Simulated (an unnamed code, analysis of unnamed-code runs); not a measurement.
# AlN (P6_3mc): Al_N, q = 0

One charge state (0) of a antisite in AlN (P6_3mc), run in a cell of 72 host atoms with 1 N taken out and 1 Al put in.

Method: plane-wave PAW DFT, PBE; relaxation and single points of a defect supercell, in the unnamed code.

## 1. The starting structure

The cell holds 72 atoms: 37 Al and 35 N. Cell: a = 9.389 Å, b = 9.389 Å, c = 10.035 Å, α = 90.0°, β = 90.0°, γ = 120.0°. It derives from AlN (space group P6_3mc). Nearest the centre at fractional (0.556, 0.444, 0.440): Al35 at 0.00 Å, Al26 at 1.90 Å, Al58 at 1.90 Å, Al34 at 1.90 Å, Al33 at 1.91 Å, N28 at 3.09 Å, N32 at 3.09 Å, N60 at 3.09 Å.

Structure file:

```xyz
72
Lattice="9.3893 0.0000 0.0000 -4.6946 8.1313 0.0000 0.0000 0.0000 10.0348" Properties=species:S:1:pos:R:3 pbc="T T T"
Al    1.5649    0.9035    2.5049
Al    0.0000    1.8070    5.0136
N     1.5649    0.9035    4.4192
N     0.0000    1.8070    1.9104
Al    1.5649    0.9035    7.5223
Al    0.0000    1.8070   10.0310
N     1.5649    0.9035    9.4366
N     0.0000    1.8070    6.9279
Al    0.0000    3.6139    2.5049
Al   -1.5649    4.5174    5.0136
N     0.0000    3.6139    4.4192
N    -1.5649    4.5174    1.9104
Al    0.0000    3.6139    7.5223
Al   -1.5649    4.5174   10.0310
N     0.0000    3.6139    9.4366
N    -1.5649    4.5174    6.9279
Al   -1.5649    6.3244    2.5049
Al   -3.1298    7.2279    5.0136
N    -1.5649    6.3244    4.4192
N    -3.1298    7.2279    1.9104
Al   -1.5649    6.3244    7.5223
Al   -3.1298    7.2279   10.0310
N    -1.5649    6.3244    9.4366
N    -3.1298    7.2279    6.9279
Al    4.6946    0.9035    2.5049
Al    3.1298    1.8070    5.0136
N     4.6946    0.9035    4.4192
N     3.1298    1.8070    1.9104
Al    4.6946    0.9035    7.5223
Al    3.1298    1.8070   10.0310
N     4.6946    0.9035    9.4366
N     3.1298    1.8070    6.9279
Al    3.1298    3.6139    2.5049
Al    1.5649    4.5174    5.0136
Al    3.1298    3.6139    4.4192
N     1.5649    4.5174    1.9104
Al    3.1298    3.6139    7.5223
Al    1.5649    4.5174   10.0310
N     3.1298    3.6139    9.4366
N     1.5649    4.5174    6.9279
Al    1.5649    6.3244    2.5049
Al    0.0000    7.2279    5.0136
N     1.5649    6.3244    4.4192
N     0.0000    7.2279    1.9104
Al    1.5649    6.3244    7.5223
Al    0.0000    7.2279   10.0310
N     1.5649    6.3244    9.4366
N     0.0000    7.2279    6.9279
Al    7.8244    0.9035    2.5049
Al    6.2595    1.8070    5.0136
N     7.8244    0.9035    4.4192
N     6.2595    1.8070    1.9104
Al    7.8244    0.9035    7.5223
Al    6.2595    1.8070   10.0310
N     7.8244    0.9035    9.4366
N     6.2595    1.8070    6.9279
Al    6.2595    3.6139    2.5049
Al    4.6946    4.5174    5.0136
N     6.2595    3.6139    4.4192
N     4.6946    4.5174    1.9104
Al    6.2595    3.6139    7.5223
Al    4.6946    4.5174   10.0310
N     6.2595    3.6139    9.4366
N     4.6946    4.5174    6.9279
Al    4.6946    6.3244    2.5049
Al    3.1298    7.2279    5.0136
N     4.6946    6.3244    4.4192
N     3.1298    7.2279    1.9104
Al    4.6946    6.3244    7.5223
Al    3.1298    7.2279   10.0310
N     4.6946    6.3244    9.4366
N     3.1298    7.2279    6.9279
```

The host's dielectric constants go in as inputs: (4.49, 4.49, 4.72) for the electrons alone, (8.15, 8.15, 9.65) with the ions, computed on the host (DFPT, PBEsol, on the r2SCAN cell), and a cell off the functional's own equilibrium shifts the ionic part.

The cell's shortest repeat is 9.4 Å.

Spin is on, and the cell's moment is fixed at 2 μB.

## 2. Relaxation, PBE

Random displacements of about 0.05 Å break the site symmetry at the start, so that the relaxation can reach a distorted minimum if there is one. Forces are taken at the zone centre alone. The moment is locked at 2 μB to get this spin state; other moments, where tried, are runs of their own.

Contents of q0_M2.relax_smeared/input.yaml:

```yaml
crystal:
  lattice:
    - [3.12975696, 3.0e-08, 0.0]
    - [-1.5648785, 2.71044902, 0.0]
    - [0.0, 0.0, 5.0174033]
  atoms:
    - { symbol: Al, position: [0.66666667, 0.33333333, 0.49923537] }
    - { symbol: Al, position: [0.33333333, 0.66666667, 0.99923537] }
    - { symbol: "N", position: [0.66666667, 0.33333333, 0.88076463] }
    - { symbol: "N", position: [0.33333333, 0.66666667, 0.38076463] }
  supercell: [3, 3, 2]
  defects: [{ substitution: { at: 34, symbol: Al } }]
basis:
  ecutwfc: 420
  xc_grid: 2
hamiltonian:
  xc: pbe
  pseudopotentials: { kind: paw, paw: { folder: soft_1 } }
kpoints:
  mp_grid: { grid: [1, 1, 1] }
magnetization:
  spin_polarized: true
  initial_magnetization: 2
  spin_locking: { lock_magnetization: hard }
scf:
  occupations: { method: fermi_dirac, width: 0.01 }
  max_iter: 60
output:
  forces: true
  charged_corrections: { epsilon: [4.49, 4.49, 4.72], static_epsilon: [8.15, 8.15, 9.65] }
relax:
  f_tol: 0.01
  max_steps: 80
  random_displacement: { amplitude: 0.05, seed: 270 }
checkpoint:
  write: "../q0_M2.relax_smeared.run"
  compress: false
  write_wavefunctions: true
  write_every: 100000
```

On the command line:

```bash
> dft run input.yaml --threads 4 --pin off --max-ram 7536MiB --backend cpu --events-out ev --progress --plain --runs-dir out
```

Numbers of over 12 decimals in the logs are rounded to 6 here.

The program printed:

```text
[... repeated set-up lines and file paths are left out, and long positions are rounded to six places ...]
Engine: dft, aarch64-unknown-linux-gnu
Pseudopotentials: kind: paw
Pseudopotential: Al, paw, valence charge 3, recommended cutoff 420 eV (normal), soft_1/Al.paw
Pseudopotential: N, paw, valence charge 5, recommended cutoff 420 eV (normal), soft_1/N.paw
Functional definition: PBE
  parameter kappa = 0.804
  parameter beta = 0.066725
  exchange = pbe_x(kappa = kappa, mu = beta*pi^2/3)
  correlation = pbe_c(beta = beta)
Crystal: 72 atoms, lattice volume = 766.132 Å³
Basis set: ecut = 420 eV, 14913 PW (Γ), exchange–correlation on 128×128×144 points (8 copies of the dense FFT grid, shifted against one another)
Bands: 216, of which v1, the nominal top of the filled ones, is band 143 counted from 1 (142 counted from 0)
Symmetry: 1 space group operations
k-points: 1
Non-local potential: Al, projectors of the file, l = 0: 2, l = 1: 2, l = 2: 1
Non-local potential: N, projectors of the file, l = 0: 2, l = 1: 2, l = 2: 1
PAW form: soft (Blöchl's): semilocal exchange-correlation on the pseudo side does not see the compensation charge
PAW one-centre angular grid: Al, 110 points (default); XC on 64 Gauss nodes
PAW one-centre angular grid: N, 110 points (default); XC on 64 Gauss nodes
Initial density: superposition of atomic densities (chi_scale 0.1, normalization cell, long waves kept (reshape's long-wave potential 0.34 eV rms))
Starting moments: Σ|m| = 2 μB on 72 of 72 sites
Initial wavefunctions: pseudopotential atomic-orbital guess
Functional: x = pbe(κ = 0.804, μ = 0.219515), c = pbe(β = 0.066725)
SCF iter   1: F=—  HF=-33453.102051 eV  |F-HF|=—  |Δ(HF+E_count)|=         —  Δρ=6.71e-2 (↑6.71e-2 ↓6.61e-2)  dr2=1.71e2  dr2_m=2.18e-1  M=2.000 μB ∫|m|=2.019 μB  β_m=0.30  ethr=3.10e-3  ⟨swp⟩=6.0  Hψ=1922  notcnv=0  defer=50
preconditioner: auto → Resta (q_TF=auto, 2.315 Å⁻¹)  ε∞=3.8  [insulator: Δε(μ)=0.156 eV  Ē_g=13.645 eV  σ=0.010 eV  W_gap=1.00  n_scr=156 (ndim 8)  ℏωp=22.7 eV  f_vac=0.000  D(μ)=0.08/eV (n_scr^D=0)  ε∞_Penn≈3.8]
spin=Collinear: Resta preconditioning applied to the charge; magnetization (m = ρ↑ − ρ↓) channel mixes plain (no charge-response kernel on spin).
SCF iter   2: F=—  HF=-33414.073450 eV  |F-HF|=—  |Δ(HF+E_count)|=    3.90e1  Δρ=3.32e-2 (↑3.32e-2 ↓3.22e-2)  dr2=4.43e1  dr2_m=1.12e-1  M=2.000 μB ∫|m|=2.027 μB  β_m=0.43  ethr=3.10e-3  ⟨swp⟩=2.0  Hψ=798  notcnv=0  defer=132
SCF iter   3: F=—  HF=-33402.046200 eV  |F-HF|=—  |Δ(HF+E_count)|=    1.20e1  Δρ=1.37e-2 (↑1.37e-2 ↓1.33e-2)  dr2=3.60e0  dr2_m=3.12e-2  M=2.000 μB ∫|m|=2.076 μB  β_m=0.64  ethr=3.10e-3  ⟨swp⟩=3.0  Hψ=1106  notcnv=0  defer=134
SCF iter   4: F=—  HF=-33401.723708 eV  |F-HF|=—  |Δ(HF+E_count)|=   3.22e-1  Δρ=2.92e-3 (↑2.80e-3 ↓2.92e-3)  dr2=1.64e-1  dr2_m=1.47e-3  M=2.000 μB ∫|m|=2.119 μB  β_m=0.70  ethr=1.26e-3  ⟨swp⟩=2.0  Hψ=512  notcnv=0  defer=134
SCF iter   5: F=—  HF=-33401.766824 eV  |F-HF|=—  |Δ(HF+E_count)|=   4.31e-2  Δρ=9.98e-4 (↑8.94e-4 ↓9.98e-4)  dr2=2.81e-2  dr2_m=2.22e-4  M=2.000 μB ∫|m|=2.131 μB  β_m=0.64  ethr=5.72e-5  ⟨swp⟩=2.5  Hψ=570  notcnv=0  defer=134
SCF iter   6: F=—  HF=-33401.767538 eV  |F-HF|=—  |Δ(HF+E_count)|=   7.15e-4  Δρ=3.80e-4 (↑3.42e-4 ↓3.80e-4)  dr2=2.87e-3  dr2_m=9.05e-5  M=2.000 μB ∫|m|=2.130 μB  β_m=0.80  ethr=9.83e-6  ⟨swp⟩=2.5  Hψ=578  notcnv=0  defer=134
SCF iter   7: F=—  HF=-33401.770440 eV  |F-HF|=—  |Δ(HF+E_count)|=   2.90e-3  Δρ=1.56e-4 (↑1.56e-4 ↓1.55e-4)  dr2=7.28e-4  dr2_m=2.25e-6  M=2.000 μB ∫|m|=2.129 μB  β_m=0.71  ethr=1.00e-6  ⟨swp⟩=2.0  Hψ=596  notcnv=0  defer=134
SCF iter   8: F=—  HF=-33401.771162 eV  |F-HF|=—  |Δ(HF+E_count)|=   7.22e-4  Δρ=6.26e-5 (↑3.55e-5 ↓6.26e-5)  dr2=7.15e-5  dr2_m=4.95e-6  M=2.000 μB ∫|m|=2.129 μB  β_m=0.78  ethr=2.55e-7  ⟨swp⟩=2.0  Hψ=681  notcnv=0  defer=134
SCF iter   9: F=—  HF=-33401.771178 eV  |F-HF|=—  |Δ(HF+E_count)|=   1.63e-5  Δρ=2.41e-5 (↑1.25e-5 ↓2.41e-5)  dr2=8.98e-6  dr2_m=9.84e-7  M=2.000 μB ∫|m|=2.129 μB  β_m=0.83  ethr=2.50e-8  ⟨swp⟩=2.0  Hψ=514  notcnv=0  defer=134
SCF iter  10: F=—  HF=-33401.771181 eV  |F-HF|=—  |Δ(HF+E_count)|=   2.38e-6  Δρ=1.41e-5 (↑7.31e-6 ↓1.41e-5)  dr2=3.09e-6  dr2_m=3.30e-7  M=2.000 μB ∫|m|=2.128 μB  β_m=0.77  ethr=8.74e-10  ⟨swp⟩=4.0  Hψ=1122  notcnv=0
SCF iter  11: F=—  HF=-33401.771181 eV  |F-HF|=—  |Δ(HF+E_count)|=   1.05e-7  Δρ=6.89e-6 (↑2.07e-6 ↓6.89e-6)  dr2=4.65e-7  dr2_m=1.13e-7  M=2.000 μB ∫|m|=2.128 μB  β_m=0.89  ethr=8.74e-10  ⟨swp⟩=3.0  Hψ=942  notcnv=0
SCF iter  12: F=-33401.771181 eV  HF=-33401.771181 eV  |F-HF|=4.96e-8  |Δ(HF+E_count)|=   3.12e-7  Δρ=2.63e-6 (↑1.47e-6 ↓2.63e-6)  dr2=1.06e-7  dr2_m=1.15e-8  M=2.000 μB ∫|m|=2.128 μB  ethr=1.62e-10  ⟨swp⟩=3.0  Hψ=942  notcnv=0
SCF 1 converged in 12 iterations: F = -33401.771181 eV  dr2 = 1.06e-7
  greatest PAW one-centre occupation: 0.792 electrons in one spin orbital (limit 2), on the N atom at site 26 (counted from 0), in its partial waves of l = 0
relax step   1: F+E_penalty+E_count = -33401.77118120 eV  Δ(F+E_penalty+E_count) = +0.000e0 eV  max|allowed force component| = 1.131e1 eV/Å  Δτ_max = 0.0000 Å  (12 SCF iters, dr2 threshold 2.50e-6 eV, accepted)
[... the SCF cycles and remarks between the steps are left out from here to the last step ...]
relax step   2: F+E_penalty+E_count = -33409.03321122 eV  Δ(F+E_penalty+E_count) = -7.262e0 eV  max|allowed force component| = 4.513e0 eV/Å  Δτ_max = 0.1949 Å  (7 SCF iters, dr2 threshold 1.00e-4 eV, accepted)
relax step   3: F+E_penalty+E_count = -33411.98332189 eV  Δ(F+E_penalty+E_count) = -2.950e0 eV  max|allowed force component| = 1.030e0 eV/Å  Δτ_max = 0.1984 Å  (8 SCF iters, dr2 threshold 1.00e-4 eV, accepted)
relax step   4: F+E_penalty+E_count = -33412.40071320 eV  Δ(F+E_penalty+E_count) = -4.174e-1 eV  max|allowed force component| = 9.011e-1 eV/Å  Δτ_max = 0.2000 Å  (7 SCF iters, dr2 threshold 6.63e-5 eV, accepted)
relax step   5: F+E_penalty+E_count = -33412.49527588 eV  Δ(F+E_penalty+E_count) = -9.456e-2 eV  max|allowed force component| = 2.609e-1 eV/Å  Δτ_max = 0.0719 Å  (7 SCF iters, dr2 threshold 5.07e-5 eV, accepted)
relax step   6: F+E_penalty+E_count = -33412.51309330 eV  Δ(F+E_penalty+E_count) = -1.782e-2 eV  max|allowed force component| = 1.838e-1 eV/Å  Δτ_max = 0.0482 Å  (7 SCF iters, dr2 threshold 5.71e-6 eV, accepted)
relax step   7: F+E_penalty+E_count = -33412.51170585 eV  Δ(F+E_penalty+E_count) = +1.387e-3 eV  max|allowed force component| = 2.622e-1 eV/Å  Δτ_max = 0.0694 Å  (7 SCF iters, dr2 threshold 2.83e-6 eV, rejected (line search))
relax step   8: F+E_penalty+E_count = -33412.51782133 eV  Δ(F+E_penalty+E_count) = -4.728e-3 eV  max|allowed force component| = 2.405e-2 eV/Å  Δτ_max = 0.0347 Å  (8 SCF iters, accepted)
SCF iter   1: F=—  HF=-33412.517424 eV  |F-HF|=—  |Δ(HF+E_count)|=         —  Δρ=1.05e-4 (↑1.05e-4 ↓8.80e-5)  dr2=2.97e-4  dr2_m=7.31e-6  M=2.000 μB ∫|m|=2.139 μB  β_m=0.30  ethr=1.11e-6  ⟨swp⟩=5.0  Hψ=1202  notcnv=0  defer=67
SCF iter   2: F=—  HF=-33412.517400 eV  |F-HF|=—  |Δ(HF+E_count)|=   2.43e-5  Δρ=7.59e-5 (↑7.59e-5 ↓6.45e-5)  dr2=1.49e-4  dr2_m=3.80e-6  M=2.000 μB ∫|m|=2.139 μB  β_m=0.65  ethr=1.04e-7  ⟨swp⟩=1.0  Hψ=498  notcnv=0  defer=66
SCF iter   3: F=—  HF=-33412.517381 eV  |F-HF|=—  |Δ(HF+E_count)|=   1.90e-5  Δρ=1.53e-5 (↑1.53e-5 ↓1.52e-5)  dr2=7.43e-6  dr2_m=5.35e-8  M=2.000 μB ∫|m|=2.139 μB  β_m=0.62  ethr=5.22e-8  ⟨swp⟩=2.0  Hψ=510  notcnv=0  defer=66
SCF iter   4: F=—  HF=-33412.518093 eV  |F-HF|=—  |Δ(HF+E_count)|=   7.12e-4  Δρ=4.40e-6 (↑4.30e-6 ↓4.40e-6)  dr2=4.55e-7  dr2_m=1.09e-8  M=2.000 μB ∫|m|=2.139 μB  β_m=0.76  ethr=2.60e-9  ⟨swp⟩=2.0  Hψ=571  notcnv=0  defer=66
iter 5 did not close the SCF: its close was put off for a magnetic moment that had not settled (scf_convergence_deferred on its scf_iter line)
SCF iter   5: F=-33412.518093 eV  HF=-33412.518093 eV  |F-HF|=1.11e-8  |Δ(HF+E_count)|=   3.67e-8  Δρ=1.18e-6 (↑1.16e-6 ↓1.18e-6)  dr2=3.61e-8  dr2_m=1.50e-9  M=2.000 μB ∫|m|=2.139 μB  β_m=0.75  ethr=3.50e-11  ⟨swp⟩=3.5  Hψ=1013  notcnv=0
SCF iter   6: F=-33412.518093 eV  HF=-33412.518093 eV  |F-HF|=1.58e-9  |Δ(HF+E_count)|=   5.21e-9  Δρ=5.57e-7 (↑5.57e-7 ↓5.05e-7)  dr2=6.78e-9  dr2_m=3.76e-10  M=2.000 μB ∫|m|=2.139 μB  ethr=1.26e-11  ⟨swp⟩=1.0  Hψ=1006  notcnv=0
SCF 9 converged in 6 iterations: F = -33412.518093 eV  dr2 = 6.78e-9
relax step   9: F+E_penalty+E_count = -33412.51809336 eV  Δ(F+E_penalty+E_count) = -2.720e-4 eV  max|allowed force component| = 5.882e-3 eV/Å  Δτ_max = 0.0071 Å  (6 SCF iters, accepted)
NSCF: frozen V_eff on 1 k-points
the band table was solved once a step of the walk had ended and its energy, with any forces and stress, was formed, with the checks that follow a solve (2096 applications of the Hamiltonian). They found nothing against the state; [...]
SCF converged after 6 iterations
Stability checked in part: among states of this total moment the steps that led to this state did not find it unstable. No probe was made; neither looks for a lower state of another moment (fixed_total_moment; see scf.lower_state_search)
Magnetization: 2.0000 μB (144.0000 up, 142.0000 down)
Absolute magnetization: 2.1470 μB (∫|ρ↑−ρ↓|, with the PAW one-centre terms)
Spin contamination: 0.0087 ħ² per cell (⟨S²⟩ above its minimum at these occupations)
Per-site moments (μB) at R_I (Å): [(-0.000333615, 0.780140), (-0.000513128, 0.784941), (0.070109, 0.769549), [... 69 left out ...]
Free energy (F): -33412.518093 eV
Harris-Foulkes:  -33412.518093 eV  (|F-HF|=1.58e-9)
Internal energy: -33412.518093 eV  (E = F + TS)
E sigma→0 (E₀):  -33412.518093 eV
Fermi energy:    10.044518 (↑ 10.329349, ↓ 10.044430) eV
--- Per-component energies (eV) ---
  E_band       = 549.393998
  E_kinetic    = 5543.076808
  E_local      = -7659.021528  (includes V_loc(G=0)·N_el)
  E_nonlocal   = 1579.131488
  E_hartree    = 2871.148483
  E_xc         = -3543.606648
  E_vxc        = -3804.810413  (∫ρ·V_xc dr)
  E_paw        = -21865.319759  (= ΣΔE_a)
  E_vpaw       = -851.310758  (= ΣTr[D̂ρ^β])
  E_aug_tail   = 0.030818  (compensation charges beyond the density's cutoff)
  E_ewald      = -10337.957755
  E_smearing   = -0.000000  (= −TS)
  E_closure    = -0.000000  (closes the sum)
  Σ components = -33412.518093   (vs F -33412.518093, Δ=0.00e0)
--- Forces (eV/Å), atoms counted from 1 ---
  atom   1  Al     0.00078260     0.00054021     0.00078771
  atom   2  Al    -0.00043888    -0.00060284    -0.00066011
  [... 23 atoms left out ...]
  atom  26  Al    -0.00074609    -0.00186031    -0.00054841
  [... 1 atom left out ...]
  atom  28  N     -0.00011219    -0.00116911     0.00003059
  [... 3 atoms left out ...]
  atom  32  N      0.00000529     0.00251377    -0.00083098
  atom  33  Al     0.00075087    -0.00012379     0.00445442
  atom  34  Al     0.00044898    -0.00020949     0.00043926
  atom  35  Al    -0.00065873     0.00043051    -0.00588245
  atom  36  N     -0.00063023     0.00031008    -0.00047481
  [... 21 atoms left out ...]
  atom  58  Al     0.00135603     0.00166418    -0.00073971
  [... 1 atom left out ...]
  atom  60  N      0.00090184     0.00054025     0.00024391
  [... 3 atoms left out ...]
  atom  64  N     -0.00252266    -0.00138795    -0.00078098
  [... 8 atoms left out ...]
  max |Σ_I F_I| component: 1.56e-6 eV/Å
--- Band table (eV) ---
  k-point 0 ↑: bands = ["-8.0823", "-7.2495", "-7.1746", "-6.9685", [... 208 left out ...] "17.4297", "17.5164", "17.7026", "17.7837"]
  k-point 0 ↓: bands = ["-8.0656", "-7.2186", "-7.1646", "-6.9409", [... 208 left out ...] "17.4472", "17.5370", "17.7208", "17.8701"]
--- Relaxed structure (9 steps of the walk, 8 accepted, 0 SCFs on fresh bases) ---
  F+E_penalty+E_count = -33412.51809336 eV   max|allowed force component| = 5.882e-3 eV/Å
  atoms:
    - { symbol: Al, position: [0.226294, 0.113288, 0.248355] }
    - { symbol: Al, position: [0.112032, 0.222971, 0.498979] }
    [... 23 atoms left out ...]
    - { symbol: Al, position: [0.429413, 0.192603, 0.519906] }
    [... 1 atom left out ...]
    - { symbol: N, position: [0.437960, 0.209708, 0.170733] }
    [... 3 atoms left out ...]
    - { symbol: N, position: [0.439637, 0.213046, 0.707275] }
    - { symbol: Al, position: [0.555433, 0.444684, 0.181352] }
    - { symbol: Al, position: [0.429403, 0.570718, 0.519873] }
    - { symbol: Al, position: [0.555458, 0.444668, 0.411104] }
    - { symbol: N, position: [0.437950, 0.562171, 0.170728] }
    [... 21 atoms left out ...]
    - { symbol: Al, position: [0.807520, 0.570709, 0.519909] }
    [... 1 atom left out ...]
    - { symbol: N, position: [0.790412, 0.562161, 0.170733] }
    [... 3 atoms left out ...]
    - { symbol: N, position: [0.787084, 0.560490, 0.707278] }
    [... 8 atoms left out ...]
```

It took 75 s on 4 threads of Arm Neoverse V1, shared host; peak memory 1.2 GiB.

Relaxation path:

```tsv
step	energy less that of the first step (eV)	largest force component (eV/Å)
1	0.0000	11.3122
2	-7.2620	4.5134
3	-10.2121	1.0303
4	-10.6295	0.9011
5	-10.7241	0.2609
6	-10.7419	0.1838
7	-10.7405	0.2622
8	-10.7466	0.0241
9	-10.7469	0.0059
```

Relaxation step 7 was tried and not accepted.

The atoms that moved most (Å, from the sites as typed, ahead of the random displacement, the mean shift of all atoms taken out):

```tsv
atom	dx	dy	dz	length
Al33	0.000	0.000	-0.681	0.681
Al58	0.210	0.121	0.208	0.320
Al26	0.000	-0.243	0.208	0.320
Al34	-0.210	0.121	0.208	0.319
Al35	0.000	0.000	-0.290	0.290
N36	-0.090	0.052	-0.193	0.219
N28	0.000	-0.104	-0.193	0.219
N60	0.090	0.052	-0.193	0.219
```

The largest force component ends at 0.0059 eV/Å, within the tolerance of 0.01 eV/Å. The energy fell by 10.75 eV, counted from the randomly displaced start.

Neighbours of Al35 at the end:

```tsv
atom	distance (Å)
Al33	2.306
Al58	2.322
Al26	2.322
Al34	2.322
N60	3.077
N28	3.077
N36	3.077
N59	3.181
N27	3.181
N67	3.181
N3	3.181
N43	3.181
N11	3.181
```

[end of part 1 of 2]

[Logs are printed without paths, hosts, clocks, repeated set-up lines and the standing remarks that a program may print on its own settings, such as how far it seeks lower states.]

[Hosts, paths, dates, database ids (printed as entryN), source tags and the programs' standing remarks are cut or masked in the printed files.]

[A defect's name tells the site on which it was built; relaxed atoms can leave that site.]

[For some hosts the program warned that the k-mesh of the response run may be too coarse for force constants and the static dielectric constant; such warnings are not shown here.]
